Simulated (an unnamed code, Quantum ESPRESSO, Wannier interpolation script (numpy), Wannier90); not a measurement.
# Spin Hall response of SnSb

Wanted: a Wannier model of SnSb with spin–orbit coupling and its spin Hall conductivity.

Calculated with the unnamed code; PBE, plane waves, spinors with spin–orbit coupling; Wannier interpolation.

Most raw output is cut from this account.

### Step 1. Set-up

The structure is cubic, space group Fm-3m (No. 225). Conventional cell: a = 6.130 Å, b = 6.130 Å, c = 6.130 Å, α = 90.00°, β = 90.00°, γ = 90.00°. Nearest to Sn lie 6 Sb at 3.06 Å. Nearest to Sb lie 6 Sn at 3.06 Å. Farther neighbours are not listed.

The cell is taken from the Crystallography Open Database. 

### Step 2. The state with spin–orbit coupling

A spin Hall current needs spin–orbit coupling here, so the states are spinors from the start. The run fixes the density and the energy scale for the windows of the Wannier step. A path through the zone is solved too, as a test for the model.

File input.yaml:

```yaml
crystal:
  lattice:
    - [0.0, 3.065, 3.065]
    - [3.065, 0.0, 3.065]
    - [3.065, 3.065, 0.0]
  atoms:
    - { symbol: Sn, position: [0.0, 0.0, 0.0] }
    - { symbol: Sb, position: [0.5, 0.5, 0.5] }
kpoints:
  mp_grid: { grid: [6, 6, 6] }
  band_path:
    path:
      - [0.0, 0.0, 0.0]
      - [0.5, 0.0, 0.5]
      - [0.625, 0.25, 0.625]
      - [0.375, 0.375, 0.75]
      - [0.0, 0.0, 0.0]
      - [0.5, 0.5, 0.5]
    npoints: 15
scf:
  occupations: { method: fermi_dirac, width: 0.05 }
  n_extra_bands: 9
  max_iter: 120
hamiltonian:
  xc: pbe
  pseudopotentials: { kind: nc_fr }
magnetization:
  noncollinear: true
  spin_orbit: true
basis:
  ecutwfc: 870.0
output:
  write_bands: true
  eigenvalues: true
checkpoint:
  write: ck
```

Command:

```
> dft run input.yaml --threads 2 --pin off --max-ram 6144MiB --backend cpu --events-out ev --progress --plain --runs-dir out
```

It took 25 s on 2 threads of Arm Neoverse V2, shared host; peak memory 0.7 GiB; 50 s of CPU time.

Read from the output:

```yaml
fermi_energy: 10.31 eV
```

The run, held to time reversal, converged; its Fermi energy lies at 10.31 eV on this program's zero.

The cutoff lies under the one recommended for these potentials, to save time; total energies need not be converged at it.

### Step 3. Wannier functions

The dense sums are done on a tight-binding model made from this coarse mesh. The frozen window covers the Fermi energy, where the model has to be best; the outer window reaches high to give the trial orbitals states to project on.

Trial orbitals: Sn 5s, Sn 5p, Sb 5s and Sb 5p (16 spinor functions). The windows are counted from the Fermi energy of the run before: outer to 12.4 eV above it, frozen to 1.4 eV.

input.yaml, the sections that differ from step 2:

```yaml
kpoints:
  mp_grid: { grid: [6, 6, 6] }
checkpoint:
  read: ck
  post_process_only: true
output:
  wannier:
    kmesh: [4, 4, 4]
    projections:
      - { species: Sn, l: s, shell: 5 }
      - { species: Sn, l: p, shell: 5 }
      - { species: Sb, l: s, shell: 5 }
      - { species: Sb, l: p, shell: 5 }
    seedname: w
    disentanglement: { window: [-1.41, 22.69], frozen_window: [-1.41, 11.74] }
# crystal, scf, hamiltonian, magnetization, basis: as in step 2
```

Elapsed: 38 s, on 2 threads; peak memory 0.77 GiB; 75 s of CPU time.

The run warns that some states missed the solver's threshold; the test on the path below shows whether that reached the model.

The run wrote the overlaps, projections and energies for the next step.

### Step 4. Interpolation on dense meshes

The spin Berry curvature peaks sharply where spin–orbit coupling splits states near the Fermi energy, so the sum is repeated on finer meshes, and a temperature smooths the occupation step.

A script picks the subspace from the projections, lowers the spread by a short descent, and takes spin and orbital operators from the orthonormalised projections. Pairs of states closer than 0.02 eV are damped in the spin and orbital sums (the key broadening serves the optics alone). Meshes are rounded to multiples of the Wannier mesh, and the results are averaged over the point group, which imposes its zeros and equalities. The tops of the windows are set anew from the energies on the Wannier mesh. 

File berry.in:

```
seed = w
model = projections
fermi_energy = 10.31066
temperature = 300
threads = 2
electrons = 9
meshes = 28 28 28  60 60 60  88 88 88
reduce_mesh = true
outer_window = -1.41 19.87
frozen_window = -1.41 11.99
subspace_iterations = 15
spread_steps = 150
start = atomic
broadening = 0.05
bands_file = bands.tsv
path = 0 0 0  0.5 0 0.5  0.625 0.25 0.625  0.375 0.375 0.75  0 0 0  0.5 0.5 0.5
check_window = 1.5
```

Command:

```
> python berry.py berry.in
```

Wall time 12 s (2 threads); peak memory 0.15 GiB; 23 s of CPU time.

Counting electrons on the dense mesh moves the Fermi energy by +108 meV from the typed one; the mesh and smearing of the self-consistent run and the miss of the model all enter. All sums of the script use the moved value.

The model follows the run's bands within 1.5 eV of the Fermi energy to 34 meV r.m.s. and 108 meV at worst, inside the 50 and 400 meV that were set as limits.

Wannier model against the run's bands. The electronic bands at the labelled points (eV, zero at the Fermi level of the self-consistent run; # counts the bands kept):

```
          point     #3     #4     #5     #6     #7     #8    #9   #10
              Γ  -1.16  -1.16  -0.40  -0.40  -0.40  -0.40  4.15  4.15
0.47 of the way  -2.03  -2.03  -1.58  -1.58  -0.58  -0.58  3.74  3.74
              X  -5.01  -5.01  -2.96  -2.96  -2.56  -2.56  6.57  6.57
0.47 of the way  -4.95  -4.95  -2.72  -2.72  -2.26  -2.26  6.06  6.06
              U  -4.64  -4.64  -2.16  -2.16  -1.46  -1.46  4.57  4.57
0.53 of the way  -3.79  -3.79  -3.54  -3.54   0.92   0.92  1.78  1.78
              K  -4.64  -4.64  -2.16  -2.16  -1.46  -1.46  4.57  4.57
0.47 of the way  -2.64  -2.64   0.11   0.11   1.13   1.13  1.48  1.48
              Γ  -1.16  -1.16  -0.40  -0.40  -0.40  -0.40  4.15  4.15
0.47 of the way  -0.82  -0.82  -0.31  -0.31   0.82   0.82  2.52  2.52
              L  -0.31  -0.31   0.18   0.18   0.82   0.82  1.24  1.24
```

The same for DFT:

```
point     #3     #4     #5     #6     #7     #8    #9   #10
    Γ  -1.16  -1.16  -0.40  -0.40  -0.40  -0.40  4.15  4.15
    X  -5.01  -5.01  -2.96  -2.96  -2.56  -2.56  2.70  2.70
    U  -4.54  -4.54  -2.21  -2.21  -1.49  -1.49  4.47  4.47
    K  -4.54  -4.54  -2.21  -2.21  -1.49  -1.49  4.47  4.47
    Γ  -1.16  -1.16  -0.40  -0.40  -0.40  -0.40  4.15  4.15
    L  -0.31  -0.31   0.17   0.17   0.82   0.82  1.24  1.24
```

On the meshes from coarse to fine the spin Hall component z:xy at 300 K reads 139, 139 and 139 (hbar/e) S/cm. The last step changes it by under 1 %, so at the Fermi energy the sum has settled for this model.

T = 300 K, mesh [88, 88, 88]. Spin Hall conductivity, z:xy = x:yz = y:zx against shift of the Fermi energy, zero at the neutral filling:

```
shift of the Fermi energy (eV)  spin Hall conductivity, z:xy = x:yz = y:zx ((hbar/e) S/cm)
                         -1.50                                                         310
                         -1.35                                                         315
                         -1.20                                                         334
                         -1.05                                                         312
                         -0.95                                                         266
                         -0.80                                                         198
                         -0.65                                                         132
                         -0.50                                                        29.3
                         -0.35                                                        30.7
                         -0.20                                                          74
                         -0.05                                                         127
                          0.00                                                         139
                          0.05                                                         146
                          0.20                                                         147
                          0.35                                                         142
                          0.50                                                         153
                          0.65                                                         254
                          0.80                                                         442
                          0.95                                                         618
                          1.05                                                         696
                          1.20                                                         607
                          1.35                                                         503
                          1.50                                                         310
```

Lorentzian half width 0.05 eV; sound only where both levels lie in the frozen window. The interband conductivity, Re xx = Re yy = Re zz by photon energy:

```
photon energy (eV)  interband conductivity, Re xx = Re yy = Re zz (S/cm)
            0.0000                                                   313
            0.2500                                                   385
            0.5000                                                   954
            0.7500                                                  5841
            1.0000                                                 13418
            1.2500                                                  8863
            1.5000                                                  6404
            1.7500                                                  5358
            2.0000                                                  4481
            2.2500                                                  3499
            2.5000                                                  2668
            2.7500                                                  2057
            3.0000                                                  1604
            3.2500                                                  1336
            3.5000                                                  1160
            3.7500                                                   980
            4.0000                                                   780
            4.2500                                                   648
            4.5000                                                   566
            4.7500                                                   509
            5.0000                                                   469
            5.2500                                                   399
            5.5000                                                   358
            5.7500                                                   342
            6.0000                                                   320
```

### Step 5. A check by hand

The volume an atom is 28.79 Å³, and its cube root, d = 3.06 Å, serves as a length scale. One conductance quantum over that length gives (e²/h)/d = 3.874×10⁻⁵ S / 3.06×10⁻⁸ cm = 1266 S/cm. The computed 139 (ħ/e) × S/cm is 0.11 of that. For a sample with a resistivity of 50 μΩ cm (σ = 2×10⁴ S/cm, a value assumed for the example) the spin Hall angle, θ = (2e/ħ) σ_s/σ, would be 2 × 139/20000 = 1.4 %; authors who leave out the factor 2 quote half of that.

### Step 6. Outcome

```json
{"spin Hall conductivity z:xy (spin:current,field) at 300 K": "139 (hbar/e) S/cm", "Wannier functions": "16, miss along the path 34 meV r.m.s. near the Fermi energy"}
```

What this shows: The spin Hall conductivity z:xy is 139 (hbar/e) S/cm. Only the intrinsic part is computed; wherever there are carriers, scattering adds side-jump and skew parts of either sign.

[Logs and program files are shortened in this print: banners, set-up blocks, solver, clock and traceback lines can be left out without a mark of their own.]

[Logs are printed without paths, hosts, clocks, repeated set-up lines and the standing remarks that a program may print on its own settings, such as how far it seeks lower states.]

[Hosts, paths, dates, database ids (printed as entryN), source tags and the programs' standing remarks are cut or masked in the printed files.]

[Where a cell is said to come from a database of computed structures, the database is the Materials Project.]

[Lattice constants of own cells that a recipe calls measured were typed without a cited source.]

[This study's Quantum ESPRESSO runs used version 7.5.]
